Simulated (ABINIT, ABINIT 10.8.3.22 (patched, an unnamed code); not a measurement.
**K2S (Fm-3m): one start, several treatments of the self-energy**

Aim: compare treatments of exchange, screening and correlation for the gap of K2S (Fm-3m).

Method: PBE and many-body steps on it, plane waves, in ABINIT 10.8.3.22 (patched build).

This is a report of a sequence of runs, with most program output left out.

### Step 1. Starting point

The structure is cubic, space group Fm-3m (No. 225). The conventional cell has a = 7.391 Å, b = 7.391 Å, c = 7.391 Å, α = 90.00°, β = 90.00°, γ = 90.00°. K has 4 S at 3.20 Å nearest. Nearest to S lie 8 K at 3.20 Å. Farther neighbours and most contacts between anions are not listed.

The cell and positions come from the Crystallography Open Database and are kept as given unless a step says otherwise.

### Step 2. Empty states on the mesh, 2×2×2 mesh, 192 bands

This step: ABINIT 10.8.3.22 (patched build); DFT, PBE, plane waves, norm-conserving pseudopotentials.

The sums over transitions need many empty states on a uniform mesh; this step solves for them.

File run.abi:

```
acell 3*1.0 Angstrom
rprim 
  -0.000000000000 3.695500000000 3.695500000000
  3.695500000000 -0.000000000000 3.695500000000
  3.695500000000 3.695500000000 -0.000000000000
ntypat 2
znucl 19 16
natom 3
typat 1 1 2
xred 
  0.250000000000 0.250000000000 0.250000000000
  0.750000000000 0.750000000000 0.750000000000
  0.000000000000 0.000000000000 0.000000000000
pp_dirpath "pseudos"
pseudos "K.upf, S.upf"
ecut 33
ngkpt 2 2 2
nshiftk 1
shiftk 0 0 0
kptopt 1
chksymbreak 0
iscf -2
irdden 1
istwfk *1
nband 192
nbdbuf 16
tolwfr 1e-09
nstep 60
prtvol 0
indata_prefix "in"
outdata_prefix "out"
tmpdata_prefix "tmp"
```

Command:

```console
> abinit run.abi > log
```

Elapsed: 1.8 min, on 1 MPI rank of Arm Neoverse V2, shared host; peak memory 0.14 GiB.

Numbers from this step:

```
gap                                                           : 2.395 eV
k of the valence top                                          : 0.5, 0.5, 0
k of the conduction bottom                                    : 0, 0, 0
least direct gap                                              : 2.597 eV
k points computed                                             : 3
lowest point of the top converged band, above the valence top : 73.9178 eV
```

On this mesh the gap is 2.395 eV.

The density comes from a self-consistent run that is not shown.

### Step 3. Screening, 2×2×2 mesh, 78 bands, screening to 114.3 eV

The RPA dielectric matrix is built and inverted for each q.

This step: RPA screening on PBE, plane waves, norm-conserving pseudopotentials.

Edit run.abi of step 2 so:

```diff
@@ -21,10 +21,11 @@
 chksymbreak 0
-iscf -2
-irdden 1
 istwfk *1
-nband 192
-nbdbuf 16
-tolwfr 1e-09
-nstep 60
-prtvol 0
+occopt 1
+irdwfk 1
+optdriver 3
+nband 78
+ecuteps 4.2
+inclvkb 2
+awtr 1
+symchi 1
 indata_prefix "in"
```

Command:

```console
> abinit run.abi > log
```

Run time: 12 s. Hardware: 1 MPI rank; peak memory 0.29 GiB.

This step gave:

```yaml
eps_infinity_with_local_fields_on_this_mesh_along_the_program_s_q_direction: 3.405
the_same_without_local_fields: 4.172
plasma_frequency: 18.11 eV
plane_waves_in_the_screening_matrix: 283
```

Local fields lower ε∞ by 18 %. On a Γ-centred mesh this coarse the value itself is usually too large, while a short band sum pulls it down.

### Step 4. G0W0, Godby-Needs plasmon pole

The self-energy is evaluated for the states that the input lists, and the levels follow from it, in one-shot runs by the linearised quasiparticle equation.

This step: G0W0 on PBE, plane waves, norm-conserving pseudopotentials.

Edit run.abi of step 3 so:

```diff
@@ -24,8 +24,17 @@
 irdwfk 1
-optdriver 3
+optdriver 4
 nband 78
+gwcalctyp 0
+ecutsigx 33
+symsigma 1
+nkptgw 2
+kptgw 
+  0.5000000000 0.5000000000 0.0000000000
+  0.0000000000 0.0000000000 0.0000000000
+bdgw 
+  11 14
+  10 15
 ecuteps 4.2
-inclvkb 2
-awtr 1
-symchi 1
+irdscr 1
+ppmodel 1
 indata_prefix "in"
```

Command:

```console
> abinit run.abi > log
```

Elapsed: 11 s, on 1 MPI rank; peak memory 0.31 GiB.

Numbers from this step:

```
G0W0 gap on the points computed              : 3.752 eV
starting gap on the mesh                     : 2.395 eV
k of the valence top                         : 0.5, 0.5, 0
k of the conduction bottom                   : 0, 0, 0
Z at the valence top                         : 0.786
Z at the conduction bottom                   : 0.842
least direct G0W0 gap on the computed points : 3.940 eV
```

The gap on the mesh goes from 2.40 eV to 3.75 eV, a correction of +1.36 eV.

### Step 5. G0W0, von der Linden-Horsch plasmon pole

Edit run.abi of step 4 so:

```diff
@@ -38,3 +38,3 @@
 irdscr 1
-ppmodel 1
+ppmodel 3
 indata_prefix "in"
```

Command:

```console
> abinit run.abi > log
```

The job ended after 6 s (1 MPI rank; peak memory 0.31 GiB).

This step gave:

* G0W0 gap on the points computed: 3.862 eV
* starting gap on the mesh: 2.395 eV
* k of the valence top: 0.5, 0.5, 0
* k of the conduction bottom: 0, 0, 0
* Z at the valence top: 0.848
* Z at the conduction bottom: 0.897
* least direct G0W0 gap on the computed points: 4.067 eV

Against G0W0 in ABINIT (2×2×2 mesh, 78 bands, screening to 114.3 eV, Godby-Needs plasmon pole), the gap moves by +0.110 eV.

### Step 6. G0W0, Hybertsen-Louie plasmon pole

Edit run.abi of step 5 so:

```diff
@@ -38,3 +38,3 @@
 irdscr 1
-ppmodel 3
+ppmodel 2
 indata_prefix "in"
```

Command:

```console
> abinit run.abi > log
```

It took 11 s on 1 MPI rank; peak memory 0.31 GiB.

Numbers from this step:

```yaml
g0w0_gap_on_the_points_computed: 3.870 eV
starting_gap_on_the_mesh: 2.395 eV
k_of_the_valence_top: 0.5, 0.5, 0
k_of_the_conduction_bottom: 0, 0, 0
least_direct_g0w0_gap_on_the_computed_points: 4.073 eV
```

Against G0W0 in ABINIT (2×2×2 mesh, 78 bands, screening to 114.3 eV, Godby-Needs plasmon pole), the gap moves by +0.118 eV.

### Step 7. One-shot COHSEX

This step: one-shot COHSEX on PBE, plane waves, norm-conserving pseudopotentials.

Edit run.abi of step 6 so:

```diff
@@ -26,3 +26,3 @@
 nband 78
-gwcalctyp 0
+gwcalctyp 7
 ecutsigx 33
@@ -38,3 +38,2 @@
 irdscr 1
-ppmodel 2
 indata_prefix "in"
```

Command:

```console
> abinit run.abi > log
```

Wall time 3.1 s (1 MPI rank); peak memory 0.27 GiB.

This step gave:

```
quasiparticle gap on the points computed              : 5.12 eV
starting gap on the mesh                              : 2.395 eV
k of the valence top                                  : 0.5, 0.5, 0
k of the conduction bottom                            : 0, 0, 0
least direct quasiparticle gap on the computed points : 5.289 eV
```

Against G0W0 in ABINIT (2×2×2 mesh, 78 bands, screening to 114.3 eV, Godby-Needs plasmon pole), the gap moves by +1.368 eV.

### Step 8. One-shot Hartree-Fock

This step: one-shot Hartree-Fock on PBE, plane waves, norm-conserving pseudopotentials.

Edit run.abi of step 7 so:

```diff
@@ -25,4 +25,4 @@
 optdriver 4
-nband 78
-gwcalctyp 7
+nband 16
+gwcalctyp 5
 ecutsigx 33
@@ -36,4 +36,4 @@
   10 15
-ecuteps 4.2
-irdscr 1
+ixc_sigma 40
+fftgw 31
 indata_prefix "in"
```

Command:

```console
> abinit run.abi > log
```

Run time: 2.7 s. Hardware: 1 MPI rank; peak memory 0.25 GiB.

Numbers from this step:

* quasiparticle gap on the points computed: 8.849 eV
* starting gap on the mesh: 2.395 eV
* k of the valence top: 0.5, 0.5, 0
* k of the conduction bottom: 0, 0, 0
* least direct quasiparticle gap on the computed points: 9.013 eV

Against G0W0 in ABINIT (2×2×2 mesh, 78 bands, screening to 114.3 eV, Godby-Needs plasmon pole), the gap moves by +5.097 eV.

### Step 9. Screening, 2×2×2 mesh, 78 bands, screening to 114.3 eV

This step: RPA screening on PBE, plane waves, norm-conserving pseudopotentials.

Edit run.abi of step 8 so:

```diff
@@ -24,16 +24,14 @@
 irdwfk 1
-optdriver 4
-nband 16
-gwcalctyp 5
-ecutsigx 33
-symsigma 1
-nkptgw 2
-kptgw 
-  0.5000000000 0.5000000000 0.0000000000
-  0.0000000000 0.0000000000 0.0000000000
-bdgw 
-  11 14
-  10 15
-ixc_sigma 40
-fftgw 31
+optdriver 3
+nband 78
+ecuteps 4.2
+inclvkb 2
+awtr 1
+symchi 1
+gwcalctyp 2
+nfreqre 16
+freqremax 40 eV
+nfreqim 8
+spmeth 1
+nomegasf 120
 indata_prefix "in"
```

Command:

```console
> abinit run.abi > log
```

Run time: 16 s. Hardware: 1 MPI rank; peak memory 0.46 GiB.

This step gave:

| Quantity | Value |
| --- | --- |
| ε∞ with local fields, on this mesh, along the program's q direction | 3.414 |
| the same without local fields | 4.184 |
| plasma frequency | 18.11 eV |
| plane waves in the screening matrix | 283 |

### Step 10. G0W0, contour deformation

This step: G0W0 on PBE, plane waves, norm-conserving pseudopotentials.

Edit run.abi of step 9 so:

```diff
@@ -24,14 +24,16 @@
 irdwfk 1
-optdriver 3
+optdriver 4
 nband 78
+gwcalctyp 2
+ecutsigx 33
+symsigma 1
+nkptgw 2
+kptgw 
+  0.5000000000 0.5000000000 0.0000000000
+  0.0000000000 0.0000000000 0.0000000000
+bdgw 
+  11 14
+  10 15
 ecuteps 4.2
-inclvkb 2
-awtr 1
-symchi 1
-gwcalctyp 2
-nfreqre 16
-freqremax 40 eV
-nfreqim 8
-spmeth 1
-nomegasf 120
+irdscr 1
 indata_prefix "in"
```

Command:

```console
> abinit run.abi > log
```

Wall time 7.9 s (1 MPI rank); peak memory 0.4 GiB.

This step gave:

```
G0W0 gap on the points computed              : 3.623 eV
starting gap on the mesh                     : 2.395 eV
k of the valence top                         : 0.5, 0.5, 0
k of the conduction bottom                   : 0, 0, 0
least direct G0W0 gap on the computed points : 3.805 eV
```

Against G0W0 in ABINIT (2×2×2 mesh, 78 bands, screening to 114.3 eV, Godby-Needs plasmon pole), the gap moves by −0.129 eV.

### Step 11. Side by side

Times are wall times on 1 MPI rank of Arm Neoverse V2, shared host, good to a factor of about two. A run's time includes the screening step that it read.

| run | mesh | bands | screening cutoff (eV) | DFT gap (eV) | gap on the mesh (eV) | direct (eV) | ε∞ used | time |
| --- | --- | --- | --- | --- | --- | --- | --- | --- |
| G0W0, Godby-Needs plasmon pole | 2×2×2 | 78 | 114.3 | 2.395 | 3.752 | 3.940 | 3.40 | 23 s |
| G0W0, von der Linden-Horsch plasmon pole | 2×2×2 | 78 | 114.3 | 2.395 | 3.862 | 4.067 | 3.40 | 18 s |
| G0W0, Hybertsen-Louie plasmon pole | 2×2×2 | 78 | 114.3 | 2.395 | 3.870 | 4.073 | 3.40 | 23 s |
| one-shot COHSEX | 2×2×2 | 78 | 114.3 | 2.395 | 5.120 | 5.289 | 3.40 | 15 s |
| one-shot Hartree-Fock | 2×2×2 | - | - | 2.395 | 8.849 | 9.013 | - | 2.7 s |
| G0W0, contour deformation | 2×2×2 | 78 | 114.3 | 2.395 | 3.623 | 3.805 | 3.41 | 24 s |

### Step 12. What came out

```yaml
g0w0_godby_needs_plasmon_pole: 3.752 eV
g0w0_von_der_linden_horsch_plasmon_pole: 3.862 eV
g0w0_hybertsen_louie_plasmon_pole: 3.870 eV
one_shot_cohsex: 5.120 eV
one_shot_hartree_fock: 8.849 eV
g0w0_contour_deformation: 3.623 eV
known_limits: not at the basis limit; coarse k mesh
```

In words: G0W0, von der Linden-Horsch plasmon pole: +0.110 eV against G0W0, Godby-Needs plasmon pole. G0W0, Hybertsen-Louie plasmon pole: +0.118 eV against G0W0, Godby-Needs plasmon pole. One-shot COHSEX: +1.368 eV against G0W0, Godby-Needs plasmon pole. One-shot Hartree-Fock: +5.097 eV against G0W0, Godby-Needs plasmon pole. G0W0, contour deformation: −0.129 eV against G0W0, Godby-Needs plasmon pole. Bare exchange alone opens the gap to 8.85 eV; against G0W0, correlation takes back 5.10 eV. Static COHSEX lies above G0W0: it lacks the factor Z and overstates the Coulomb hole of the filled states. Bands and cutoff are finite, so the gap is not at the basis limit. The miss can reach some tenths of an eV and take either sign; the mesh is an error of its own. In the G0W0 runs levels were corrected at 2 k points alone, so a gap called «on the mesh» is the least over those, and an edge elsewhere would be missed. The 2×2×2 mesh is coarse for this cell, which bears on the long-range parts of exchange and screening.

[Paths, hosts, dates, memory and timing lines, banners, echoed tables and standing remarks are left out of the program output.]

[Logs are printed without paths, hosts, clocks, repeated set-up lines and the standing remarks that a program may print on its own settings, such as how far it seeks lower states.]

[Runs of the session that timed out or met a known fault of the program may be left out.]

[Hosts, paths, dates, database ids (printed as entryN), source tags and the programs' standing remarks are cut or masked in the printed files.]

[G0W0 gaps are taken among the corrected bands and points alone; a level outside them can change the order at an edge.]

[Where the unnamed code stands beside ABINIT at settings called matched, ABINIT's density can come from a denser mesh and the files from another edition; pairs whose starting gaps differed by over 0.03 eV were left out, so agreement reads better than it is.]
